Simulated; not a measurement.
## Pr3In: unfolded bands

How much of the parent's band structure survives the superstructure in Pr3In? Spin–orbit coupling is left out of the bands unless a step names it.

Calculated with an electronic-structure code; DFT, LDA+U, plane-wave PAW, default files, scalar-relativistic.

In doubt: a part-filled 4f shell, where there is one, can sit in one of many states, so energies may not be the lowest and differences between runs may mislead; derivatives with an open 4f shell can jump between states, which bears on forces and vibrations.

### 1. The structure

The structure is cubic, space group Pm-3m (No. 221). Conventional cell: a = 4.964 Å, b = 4.964 Å, c = 4.964 Å, α = 90.00°, β = 90.00°, γ = 90.00°. Pr has 8 Pr at 3.51 Å and 4 In at 3.51 Å nearest. Nearest to In lie 12 Pr at 3.51 Å. Farther neighbours are not listed.

### 2. Unfolding onto the small cell

The supercell folds the bands of 4 small cells together. Projecting each state on the small cell's wave vectors undoes that and gives the initial-state part of what angle-resolved photoemission maps, without matrix elements.

The input, input.yaml:

```yaml
crystal:
  lattice:
    - [4.9636, 0.0, 0.0]
    - [0.0, 4.9636, 0.0]
    - [0.0, 0.0, 4.9636]
  atoms:
    - { symbol: Pr, position: [0.5, 0.5, 0.0], spin: 2.0 }
    - { symbol: Pr, position: [0.5, 0.0, 0.5], spin: 2.0 }
    - { symbol: Pr, position: [0.0, 0.5, 0.5], spin: 2.0 }
    - { symbol: In, position: [0.0, 0.0, 0.0] }
magnetization:
  spin_polarized: true
kpoints:
  mp_grid: { grid: [8, 8, 8] }
  band_path:
    path:
      - [[0.0, 0.0, 0.0], [0.0, 0.5, 0.0], [0.5, 0.5, 0.0], [0.0, 0.0, 0.0], [0.5, 0.5, 0.5], [0.0, 0.5, 0.0]]
      - [[0.5, 0.5, 0.5], [0.5, 0.5, 0.0]]
    npoints: 8
scf:
  occupations: { method: fermi_dirac, width: 0.05 }
  n_extra_bands: 10
hamiltonian:
  xc: lda
  pseudopotentials: { kind: paw }
  hubbard: [{ species: Pr, l: f, u_eff: 6 }]
output:
  forces: true
  stress: true
  dos:
    projected: true
    de: 0.05
    e_range: [-30, 12]
    nscf_kmesh: { grid: [10, 10, 10] }
  fatbands: true
  eigenstates:
    kpoints:
      - [0.0, 0.0, 0.0]
      - [0.0, 0.08333333, 0.0]
      - [0.0, 0.16666667, 0.0]
      - [0.0, 0.25, 0.0]
      - [0.0, 0.33333333, 0.0]
      - [0.0, 0.41666667, 0.0]
      # [... 44 more points ...]
      - [0.16666667, 0.0, 0.0]
      - [0.08333333, 0.0, 0.0]
    e_range: [-9.0, 4.0]
    unfold: { supercell_matrix: [[-1, 1, 1], [1, -1, 1], [1, 1, -1]] }
```

On the command line:

```
$ dft run input.yaml --threads 2 --pin off --max-ram 6144MiB --backend cpu --events-out ev --progress --plain --runs-dir out
```

Numbers of over 12 decimals in the logs are rounded to 6 here.

The program printed:

```text
Pr: projections on atomic orbitals take those of the free atom [Kr 4d10] 4f3 5s2 5p6 5d0 6s2, of charge +0.00 (hamiltonian.pseudopotentials.projection_atoms); the dataset's partial waves leave at most 1.4e-3 of an orbital's norm unspanned inside its sphere
In: projections on atomic orbitals take those of the free atom [Kr] 4d10 5s2 5p1, of charge +0.00 (hamiltonian.pseudopotentials.projection_atoms); the dataset's partial waves leave at most 3.8e-6 of an orbital's norm unspanned inside its sphere
scf.n_extra_bands = 10 over 26 filled bands (N_el = 52.0): the run solves 36 bands
Engine: dft, aarch64-unknown-linux-gnu
Pseudopotentials: kind: paw
Pseudopotential: Pr, paw, valence charge 13, recommended cutoff 420 eV (normal), Pr.paw
Pseudopotential: In, paw, valence charge 13, recommended cutoff 420 eV (normal), In.paw
Functional definition: SPW92
  exchange = slater_x
  correlation = pw_c
Crystal: 4 atoms, lattice volume = 122.290 Å³
Basis set: ecut = 420 eV, 2373 PW (Γ)
Bands: 52, of which v1, the nominal top of the filled ones, is band 26 counted from 1 (25 counted from 0)
Symmetry: 48 space group operations
Space group: Pm-3m (ITA 221), of the structure as read, at distance tolerance 5.0e-5 Å
Magnetic group: BNS 221.92 (UNI 1594), of the structure as read, at distance tolerance 5.0e-5 Å
k-points: 35 of 512
Non-local potential: Pr, projectors of the file, l = 0: 3, l = 1: 2, l = 2: 2, l = 3: 3
Non-local potential: In, projectors of the file, l = 0: 2, l = 1: 2, l = 2: 2, l = 3: 2
PAW form: soft (Blöchl's): semilocal exchange-correlation on the pseudo side does not see the compensation charge
PAW frozen core: Pr, regenerated for the run's functional, and the local potential with it (the file was generated under x = pbe(κ = 0.804, μ = 0.219515), c = pbe(β = 0.066725))
PAW frozen core: In, regenerated for the run's functional, and the local potential with it (the file was generated under x = pbe(κ = 0.804, μ = 0.219515), c = pbe(β = 0.066725))
PAW one-centre angular grid: Pr, 590 points (default); XC on 64 Gauss nodes
PAW one-centre angular grid: In, 590 points (default); XC on 64 Gauss nodes
Initial density: superposition of atomic densities (chi_scale 0.1, normalization cell, long waves kept (reshape's long-wave potential 0.00 eV rms))
Initial wavefunctions: pseudopotential atomic-orbital guess
Functional: x = slater, c = lda
SCF iter   1: F=—  HF=-25712.547498 eV  |F-HF|=—  |Δ(HF+E_count)|=         —  Δρ=4.00e-2 (↑3.58e-2 ↓4.00e-2)  dr2=7.10e0  dr2_m=1.07e0  M=6.433 μB ∫|m|=6.441 μB  β_m=0.30  ethr=3.10e-3  ⟨swp⟩=4.9  Hψ=12321  notcnv=0  defer=143
preconditioner: auto → Kerker (q_TF=auto, 2.366 Å⁻¹)  [metal: Δε(μ)=0.010 eV  Ē_g=11.422 eV  σ=0.050 eV  W_gap=0.05  n_scr=26 (ndim 8)  ℏωp=22.8 eV  f_vac=0.000  D(μ)=4.89/eV (n_scr^D=32)]
spin=Collinear: Kerker preconditioning applied to the charge; magnetization (m = ρ↑ − ρ↓) channel mixes plain (no charge-response kernel on spin).
SCF iter   2: F=—  HF=-25711.570855 eV  |F-HF|=—  |Δ(HF+E_count)|=   9.77e-1  Δρ=2.75e-2 (↑2.49e-2 ↓2.75e-2)  dr2=3.55e0  dr2_m=5.38e-1  M=6.530 μB ∫|m|=6.542 μB  β_m=0.60  ethr=3.10e-3  ⟨swp⟩=2.1  Hψ=6287  notcnv=0
SCF iter   3: F=—  HF=-25710.791194 eV  |F-HF|=—  |Δ(HF+E_count)|=   7.80e-1  Δρ=3.48e-3 (↑3.48e-3 ↓3.37e-3)  dr2=9.37e-2  dr2_m=3.70e-3  M=6.786 μB ∫|m|=6.806 μB  β_m=0.68  ethr=3.10e-3  ⟨swp⟩=2.7  Hψ=7063  notcnv=0
SCF iter   4: F=—  HF=-25710.805600 eV  |F-HF|=—  |Δ(HF+E_count)|=   1.44e-2  Δρ=1.17e-3 (↑1.05e-3 ↓1.17e-3)  dr2=4.82e-3  dr2_m=5.69e-4  M=6.880 μB ∫|m|=6.901 μB  β_m=0.84  ethr=1.80e-4  ⟨swp⟩=2.5  Hψ=5772  notcnv=0  defer=1
SCF iter   5: F=—  HF=-25710.814962 eV  |F-HF|=—  |Δ(HF+E_count)|=   9.36e-3  Δρ=3.72e-4 (↑3.72e-4 ↓2.74e-4)  dr2=2.38e-4  dr2_m=5.90e-5  M=6.948 μB ∫|m|=6.970 μB  β_m=0.85  ethr=9.26e-6  ⟨swp⟩=2.1  Hψ=4628  notcnv=0
SCF iter   6: F=—  HF=-25710.815187 eV  |F-HF|=—  |Δ(HF+E_count)|=   2.25e-4  Δρ=9.20e-5 (↑8.36e-5 ↓9.20e-5)  dr2=2.69e-5  dr2_m=3.75e-6  M=6.958 μB ∫|m|=6.980 μB  β_m=0.92  ethr=4.57e-7  ⟨swp⟩=2.0  Hψ=6957  notcnv=0
Bands: 36, of which v1, the nominal top of the filled ones, is band 26 counted from 1 (25 counted from 0)
Symmetry: 24 space group operations
k-points: 45 of 512
Initial density: handed on by an earlier stage of this run
SCF iter   1: F=—  HF=-25695.803675 eV  |F-HF|=—  |Δ(HF+E_count)|=         —  Δρ=5.98e-2 (↑5.98e-2 ↓4.20e-2)  dr2=4.18e0  dr2_m=2.26e0  M=-2.007 μB ∫|m|=12.339 μB  β_m=0.30  ethr=1.92e-6  ⟨swp⟩=8.6  Hψ=20621  notcnv=0
preconditioner: auto → Kerker (q_TF=auto, 2.366 Å⁻¹)  [metal: Δε(μ)=0.060 eV  Ē_g=12.537 eV  σ=0.050 eV  W_gap=0.28  n_scr=26 (ndim 8)  ℏωp=22.8 eV  f_vac=0.000  D(μ)=0.74/eV (n_scr^D=0)]
spin=Collinear: Kerker preconditioning applied to the charge; magnetization (m = ρ↑ − ρ↓) channel mixes plain (no charge-response kernel on spin).
SCF iter   2: F=—  HF=-25710.208464 eV  |F-HF|=—  |Δ(HF+E_count)|=    1.44e1  Δρ=3.17e-2 (↑3.17e-2 ↓7.34e-3)  dr2=5.63e-1  dr2_m=3.15e-1  M=5.735 μB ∫|m|=6.086 μB  β_m=0.28  ethr=1.92e-6  ⟨swp⟩=14.9  Hψ=26823  notcnv=2
SCF iter   3: F=—  HF=-25710.433692 eV  |F-HF|=—  |Δ(HF+E_count)|=   2.25e-1  Δρ=2.45e-2 (↑2.45e-2 ↓6.37e-3)  dr2=3.02e-1  dr2_m=1.96e-1  M=5.951 μB ∫|m|=6.162 μB  β_m=0.27  ethr=1.92e-6  ⟨swp⟩=6.0  Hψ=11568  notcnv=0  defer=188
SCF iter   4: F=—  HF=-25710.783338 eV  |F-HF|=—  |Δ(HF+E_count)|=   3.50e-1  Δρ=1.47e-2 (↑1.47e-2 ↓3.94e-3)  dr2=7.83e-2  dr2_m=7.27e-2  M=6.529 μB ∫|m|=6.579 μB  β_m=0.65  ethr=1.92e-6  ⟨swp⟩=7.4  Hψ=12062  notcnv=0  defer=222
SCF iter   5: F=—  HF=-25710.827466 eV  |F-HF|=—  |Δ(HF+E_count)|=   4.41e-2  Δρ=5.40e-3 (↑5.40e-3 ↓3.30e-3)  dr2=3.21e-2  dr2_m=1.58e-2  M=7.453 μB ∫|m|=7.469 μB  β_m=0.75  ethr=1.92e-6  ⟨swp⟩=11.5  Hψ=18016  notcnv=0  defer=285
SCF iter   6: F=—  HF=-25710.875493 eV  |F-HF|=—  |Δ(HF+E_count)|=   4.80e-2  Δρ=4.02e-3 (↑4.02e-3 ↓2.54e-3)  dr2=1.95e-2  dr2_m=9.10e-3  M=7.371 μB ∫|m|=7.390 μB  β_m=0.88  ethr=1.92e-6  ⟨swp⟩=5.5  Hψ=8656  notcnv=0  defer=251
SCF iter   7: F=—  HF=-25710.903664 eV  |F-HF|=—  |Δ(HF+E_count)|=   2.82e-2  Δρ=2.50e-3 (↑2.50e-3 ↓1.73e-3)  dr2=7.75e-3  dr2_m=3.88e-3  M=7.268 μB ∫|m|=7.290 μB  β_m=0.78  ethr=1.92e-6  ⟨swp⟩=5.7  Hψ=8213  notcnv=0  defer=248
SCF iter   8: F=—  HF=-25710.915819 eV  |F-HF|=—  |Δ(HF+E_count)|=   1.22e-2  Δρ=1.38e-3 (↑1.38e-3 ↓9.92e-4)  dr2=2.38e-3  dr2_m=1.23e-3  M=7.173 μB ∫|m|=7.197 μB  β_m=0.74  ethr=1.92e-6  ⟨swp⟩=5.5  Hψ=8001  notcnv=0  defer=255
SCF iter   9: F=—  HF=-25710.920828 eV  |F-HF|=—  |Δ(HF+E_count)|=   5.01e-3  Δρ=3.78e-4 (↑3.78e-4 ↓2.71e-4)  dr2=1.71e-4  dr2_m=9.15e-5  M=7.085 μB ∫|m|=7.108 μB  β_m=0.87  ethr=1.92e-6  ⟨swp⟩=5.4  Hψ=7993  notcnv=0  defer=247
SCF iter  10: F=—  HF=-25710.921252 eV  |F-HF|=—  |Δ(HF+E_count)|=   4.25e-4  Δρ=2.04e-5 (↑2.04e-5 ↓1.99e-5)  dr2=1.78e-6  dr2_m=1.73e-7  M=7.053 μB ∫|m|=7.076 μB  β_m=0.93  ethr=3.29e-7  ⟨swp⟩=4.0  Hψ=7150  notcnv=0  defer=240
SCF iter  11: F=—  HF=-25710.921253 eV  |F-HF|=—  |Δ(HF+E_count)|=   9.02e-7  Δρ=8.69e-6 (↑8.69e-6 ↓2.99e-6)  dr2=7.76e-8  dr2_m=2.72e-8  M=7.053 μB ∫|m|=7.076 μB  β_m=0.97  ethr=1.92e-10  ⟨swp⟩=20.5  Hψ=31235  notcnv=0
SCF iter  12: F=-25710.921253 eV  HF=-25710.921253 eV  |F-HF|=3.96e-8  |Δ(HF+E_count)|=   2.75e-7  Δρ=5.27e-6 (↑5.27e-6 ↓2.20e-6)  dr2=1.79e-8  dr2_m=1.12e-8  M=7.053 μB ∫|m|=7.076 μB  ethr=1.49e-10  ⟨swp⟩=8.3  Hψ=14498  notcnv=0
SCF 1 converged in 12 iterations: F = -25710.921253 eV  dr2 = 1.79e-8
  greatest PAW one-centre occupation: 0.982 electrons in one spin orbital (limit 2), on the Pr atom at site 2 (counted from 0), in its partial waves of l = 0
Symmetry: 6 space group operations
k-points: 90 of 512
Initial density: read from a saved state, or passed on in memory by an earlier SCF of this step, an earlier step, the calling program or the single point that the run made first
Starting moments: Σ|m| = 6 μB on 3 of 4 sites; this step starts from the density that it was given
iter 1 solved again at ethr=3.20e-11 eV; its pass at ethr=1.92e-6 eV (dr2=1.66e-8 eV) is discarded
SCF iter   1: F=—  HF=-25710.921253 eV  |F-HF|=—  |Δ(HF+E_count)|=         —  Δρ=5.27e-6 (↑5.27e-6 ↓2.20e-6)  dr2=1.79e-8  dr2_m=1.12e-8  M=7.053 μB ∫|m|=7.076 μB  ethr=3.20e-11  ⟨swp⟩=1.9  Hψ=88055  notcnv=0
preconditioner: auto → Kerker (q_TF=auto, 2.366 Å⁻¹)  [metal: Δε(μ)=0.003 eV  Ē_g=12.934 eV  σ=0.050 eV  W_gap=0.02  n_scr=26 (ndim 8)  ℏωp=22.8 eV  f_vac=0.000  D(μ)=4.68/eV (n_scr^D=32)]
spin=Collinear: Kerker preconditioning applied to the charge; magnetization (m = ρ↑ − ρ↓) channel mixes plain (no charge-response kernel on spin).
SCF iter   2: F=—  HF=-25710.921224 eV  |F-HF|=—  |Δ(HF+E_count)|=   2.98e-5  Δρ=1.79e-4 (↑1.79e-4 ↓6.64e-5)  dr2=3.16e-5  dr2_m=5.02e-6  M=7.053 μB ∫|m|=7.076 μB  ethr=1.92e-6  ⟨swp⟩=2.0  Hψ=32058  notcnv=0
SCF iter   3: F=—  HF=-25710.921254 eV  |F-HF|=—  |Δ(HF+E_count)|=   3.06e-5  Δρ=2.01e-5 (↑1.60e-5 ↓2.01e-5)  dr2=4.70e-6  dr2_m=4.77e-8  M=7.053 μB ∫|m|=7.076 μB  ethr=1.28e-7  ⟨swp⟩=1.9  Hψ=14976  notcnv=0
SCF iter   4: F=-25710.921253 eV  HF=-25710.921253 eV  |F-HF|=3.20e-8  |Δ(HF+E_count)|=   1.01e-6  Δρ=2.53e-6 (↑2.44e-6 ↓2.53e-6)  dr2=4.33e-8  dr2_m=3.95e-10  M=7.053 μB ∫|m|=7.076 μB  ethr=1.92e-10  ⟨swp⟩=3.0  Hψ=19998  notcnv=0
SCF 2 converged in 4 iterations: F = -25710.921253 eV  dr2 = 4.33e-8
an SCF along what the orbitals of the run's state read of its open shells (or to have them read: on a GPU, or by another smearing), with 42 of the crystal's symmetry operations given up (90 k-points in place of 35), reached no lower state that the run goes on to. This is no proof of a minimum
NSCF: frozen V_eff on 50 k-points
NSCF: frozen V_eff on 76 k-points
[...]
SCF converged after 18 iterations (6 of them in the search for the orbital order of the open f shells)
Magnetization: 7.0529 μB (29.5264 up, 22.4736 down)
Absolute magnetization: 7.0713 μB (∫|ρ↑−ρ↓|, with the PAW one-centre terms)
Spin contamination: 0.0101 ħ² per cell (⟨S²⟩ above its minimum at these occupations)
Per-site moments (μB) at R_I (Å): [(2.202389, 1.447791), (2.202389, 1.447791), (2.202389, 1.447791), (0.00124281, 1.447791)]
Free energy (F): -25710.921253 eV
Harris-Foulkes:  -25710.921253 eV  (|F-HF|=3.96e-8)
Internal energy: -25710.883313 eV  (E = F + TS)
E sigma→0 (E₀):  -25710.902283 eV
Entropy (-TS):   -0.037940 eV (-9.485 meV/atom)
Fermi energy:    12.181508 eV
--- Per-component energies (eV) ---
  E_band       = -93.429164
  E_kinetic    = 1287.001965
  E_local      = -2790.055893  (includes V_loc(G=0)·N_el)
  E_nonlocal   = 549.314502
  E_hartree    = 1013.355778
  E_xc         = -885.124706
  E_vxc        = -843.516702  (∫ρ·V_xc dr)
  E_hubbard    = 0.660682  (on-site DFT+U / exact-exchange correction)
  E_vhub       = -17.064134  (the Hubbard potential's part of the band-sum identity)
  E_paw        = -20392.324676  (= ΣΔE_a)
  E_vpaw       = -305.822067  (= ΣTr[D̂ρ^β])
  E_aug_tail   = 0.000025  (compensation charges beyond the density's cutoff)
  E_ewald      = -4495.707005
  E_core_change = 1.996015  (= ΣΔE_core)
  E_smearing   = -0.037940  (= −TS)
  E_closure    = -0.000000  (closes the sum)
  Σ components = -25710.921253   (vs F -25710.921253, Δ=0.00e0)
--- Forces (eV/Å), atoms counted from 1 ---
  atom   1  Pr     0.00000000    -0.00000000    -0.00000000
  atom   2  Pr    -0.00000000    -0.00000000    -0.00000000
  atom   3  Pr     0.00000000    -0.00000000     0.00000000
  atom   4  In    -0.00000000     0.00000000     0.00000000
  max |Σ_I F_I| component: 4.63e-29 eV/Å
--- Stress (GPa, compression-positive) ---
       -2.965187      -0.000000       0.000000
       -0.000000      -2.965187       0.000000
        0.000000       0.000000      -2.965187
  P = ⅓ Tr σ = -2.9652 GPa (-29.652 kbar)
--- Band table (eV; the first three rows and the last of 90) ---
  k-point 0 ↑: bands = [... 22 lower, 8.1255, 8.1255, 9.1899, 11.0233, 11.0233, 11.0762, 11.0762, 11.0762, ... 6 higher]
  k-point 1 ↑: bands = [... 22 lower, 8.1124, 8.1239, 9.3434, 10.8804, 11.1203, 11.1378, 11.1418, 11.1918, ... 6 higher]
  k-point 2 ↑: bands = [... 22 lower, 8.0798, 8.1233, 9.7239, 10.4215, 11.2376, 11.2506, 11.2620, 11.6616, ... 6 higher]
  k-point 44 ↓: bands = [... 22 lower, 12.5759, 12.5759, 13.7950, 13.7950, 13.7950, 14.7429, 14.9145, 14.9145, ... 6 higher]
Occupation matrices written to <dir>
```

The job ended after 4.7 min (2 threads of Arm Neoverse V1, shared host; peak memory 2 GiB; 9 min of CPU time).

In the SCF lines HF is the Harris–Foulkes energy and dr2 the Hartree energy of the density residual, in eV; the loop may stop once dr2 is under the threshold and the program's other checks hold. Hψ counts applications of the Hamiltonian.

Numbers from this step:

```
free energy                                    : -25710.9213 eV
energy at zero smearing                        : -25710.9023 eV
smearing term TS                               : 0.03794 eV
Fermi energy                                   : 12.18 eV
magnetization                                  : 7.053 μB
absolute magnetization                         : 7.071 μB
site moments                                   : 2.202, 2.202, 2.202, 0.001243 μB
symmetry operations                            : 24
pressure                                       : -2.965 GPa
zero of energy                                 : Fermi level
share of occupied states in no projected shell : 0.0013 of the occupied states in the window
DOS at the Fermi level                         : 4.556 states/eV/cell
```

A(k,E), total, spin up over k along the path and E. Zero: Fermi level.

Ten even steps from '_' (0.01 eV⁻¹) to '@' (1.72 eV⁻¹), each cell a mean:
```
==**%%%%++++**==::--::==--::----====--::==++**==::==**====**
..----::::--..::::......::::::==......----::::--==++--::--..
____......______::::::==++++==..__..----..--++--==--::::..__
____........__..::----==--==::______..::::--::++++....::..__
..::::==++----====----::......::....::..::..__--==--==++**--
==::..::--**@@@@**++==........::----::::::..::::::======**@@
..........--::::------==--....________....====::::----::::::
____..__::..____..::::::::::::______....::..........__::..__
__......--::......__________....__....::..________..__......
......::....::..______________......________________..__..::
............................................................
%%%%%%####************####%%%%%%%%%%%%%%########************
==++****##############******++++====++**********############
......................::::::................................
____::::..________........::::______..--::..............____
..--::______________________::--....--..__....______________
==::__________________________::====..______________________
..______________________________..__________________________
____________________________________________________________
____________________________________________________________
____________________________________________________________
____________________________________________________________
```
Columns: k along the path (Å⁻¹) from 0 to 5.68 (not evenly spaced); rows upwards: E (eV) from -8.72 to 1.29.

A(k,E), total, spin dn over k along the path and E. Zero: Fermi level.

Ten even steps from '0' (0.00 eV⁻¹) to '9' (1.69 eV⁻¹), each cell a mean:
```
254135442111222422133222452353
011111112223554201331131433211
001111112334333000222455411211
112454334322111111212215422353
321236994331111233222223346679
100113325533211110111442143222
001011001233321000002201211210
011032011110111100122000100110
111221110000000111000000001011
000000000000000000000000000000
000000000000000000000000000000
000000000000000000000000000000
000000000000000000000000000000
001200000011220000011000110000
013110000000013000221111000000
231000000000001322300000000000
310000000000000132000000000000
000000000000000000000000000000
000000000000000000000000000000
000000000000000000000000000000
000000000000000000000000000000
000000000000000000000000000000
```
Columns: k along the path (Å⁻¹) from 0 to 5.68 (not evenly spaced); rows upwards: E (eV) from -8.72 to 1.29.

Electronic bands along the path, in eV, zero at the Fermi level; # counts the bands kept:

```tsv
point	up #11	up #12	up #13	up #14	down #4	down #5	down #6	down #7
Γ	-1.12	-1.12	-1.12	1.23	-0.83	-0.64	-0.64	-0.64
halfway	-0.95	-0.94	-0.54	0.84	-0.58	-0.57	-0.47	-0.20
X	-0.92	-0.76	0.47	1.26	-0.66	-0.64	-0.23	0.84
halfway	-1.05	-0.32	0.23	0.41	-0.99	-0.69	0.18	0.65
M	-0.16	-0.13	0.04	0.28	-1.29	0.28	0.31	0.42
halfway	-1.19	-0.56	-0.20	0.14	-1.19	-0.86	-0.13	0.26
Γ	-1.12	-1.12	-1.12	1.23	-0.83	-0.64	-0.64	-0.64
halfway	-1.02	-0.21	-0.21	0.40	-0.75	-0.75	0.22	0.22
R	0.21	0.21	0.21	1.08	-1.07	0.37	0.37	0.37
halfway	-0.39	-0.15	0.03	0.47	-0.50	-0.17	0.32	0.42
X	-0.92	-0.76	0.47	1.26	-0.66	-0.64	-0.23	0.84
jump to R	0.21	0.21	0.21	1.08	-1.07	0.37	0.37	0.37
halfway	-0.66	-0.17	-0.14	1.01	-0.57	-0.46	0.17	0.20
M	-0.16	-0.13	0.04	0.28	-1.29	0.28	0.31	0.42
```

Of the projections kept (Pr s, Pr d, Pr f, In s, In p, not projected), the largest for each band there; the rest of the weight can lie on other orbitals:

```tsv
point	up #11	up #12	up #13	up #14	down #4	down #5	down #6	down #7
Γ	Pr d 0.99	Pr d 0.99	Pr d 0.99	In p 0.56	Pr d 0.95	Pr d 0.99	Pr d 0.99	Pr d 0.99
X	Pr d 0.71	Pr d 0.97	Pr d 0.91	Pr d 0.50	Pr d 0.68	Pr d 0.68	Pr d 0.97	Pr d 0.92
M	Pr d 0.90	Pr d 0.90	Pr d 0.60	Pr d 0.93	Pr d 0.73	Pr d 0.92	Pr d 0.91	Pr d 0.61
Γ	Pr d 0.99	Pr d 0.99	Pr d 0.99	In p 0.56	Pr d 0.95	Pr d 0.99	Pr d 0.99	Pr d 0.99
R	In p 0.89	In p 0.89	In p 0.89	Pr d 1.00	Pr d 0.87	In p 0.89	In p 0.89	In p 0.89
X	Pr d 0.71	Pr d 0.97	Pr d 0.91	Pr d 0.50	Pr d 0.68	Pr d 0.68	Pr d 0.97	Pr d 0.92
```

(Part 1 of 2 ends here.)

[Logs are printed without paths, hosts, clocks, repeated set-up lines and the standing remarks that a program may print on its own settings, such as how far it seeks lower states.]

[Hosts, paths, dates, database ids (printed as entryN), source tags and the programs' standing remarks are cut or masked in the printed files.]

[Maps of the electrostatic potential energy from the program leave out the sawtooth potential of an applied field or a dipole correction, so their vacuum need not be flat; work functions include it.]
